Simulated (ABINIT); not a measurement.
## RbCl (Fm-3m): refractive index against wavelength

The refractive index of RbCl (Fm-3m) below the direct gap (5.05 eV on the mesh) is read from one computed spectrum, n = √(Re ε).

Cell: a, b, c = 4.630, 4.630, 4.630 Å (primitive vectors), 2 atoms.

Method: ABINIT 10.8.3, PBE, independent particles, k-mesh 9×9×9, Lorentzian half width 0.04 eV.

Launch of the response step: `optic optic.abi`. The run took 42 s, its band step included, on 4 threads of Arm Neoverse V2, with other jobs on the host.

```
wavelength (nm)  photon energy E (eV)       n
            850                 1.459  1.6233
            700                 1.771  1.6290
            633                 1.959       ?
            532                 2.331  1.6427
            450                 2.755  1.6566
            405                 3.061  1.6689
            365                 3.397  1.6851
```

In the single-oscillator model n² − 1 = E₀E_d/(E₀² − E²), so 1/(n² − 1) = E₀/E_d − E²/(E₀E_d) is linear in E².

Working, on the rows shown:

| x = E² (eV²) | y = 1/(n² − 1) |
| --- | --- |
| 2.12762 | 0.611582 |
| 3.13716 | 0.604726 |
| 5.43137 | 0.588768 |
| 7.59115 | 0.573288 |
| 9.37179 | 0.560153 |
| 11.5384 | 0.543608 |

Means: x̄ = 6.5329, ȳ = 0.58035. Σ(x − x̄)(y − ȳ) = -0.4784, Σ(x − x̄)² = 66.39. Slope = -0.4784 / 66.39 = -0.007206; intercept = ȳ − slope · x̄ = 0.62743. Turned back into n, the line misses the rows shown by at most 0.00068.

Task: Predict the last column of the withheld row from the fit.

Result: At x = 3.8364 the line gives y = 0.59978, that is 1.6332. The run gave 1.6331, so the interpolation is off by 7.6e-05, 0.1 % of the range in the table.

Refitted with all rows, the slope is -0.007209 and the intercept 0.62746. These give E₀ = √(intercept/−slope) = 9.33 eV and E_d = E₀/intercept = 14.9 eV; E₀ is 1.8 times the direct gap. The electronic limit at long wavelengths, without lattice vibrations, is n = √(1 + 1/intercept) = 1.611. The cell comes from an older database entry, whose edges can be off by a per cent or so. Excitons are left out and so are local fields; PBE gaps are as a rule too small. The values come from a sum over the points of one k-mesh and carry its error, which grows as the direct gap shrinks. Spin-orbit coupling is left out.

[Logs are printed without paths, hosts, clocks, repeated set-up lines and the standing remarks that a program may print on its own settings, such as how far it seeks lower states.]
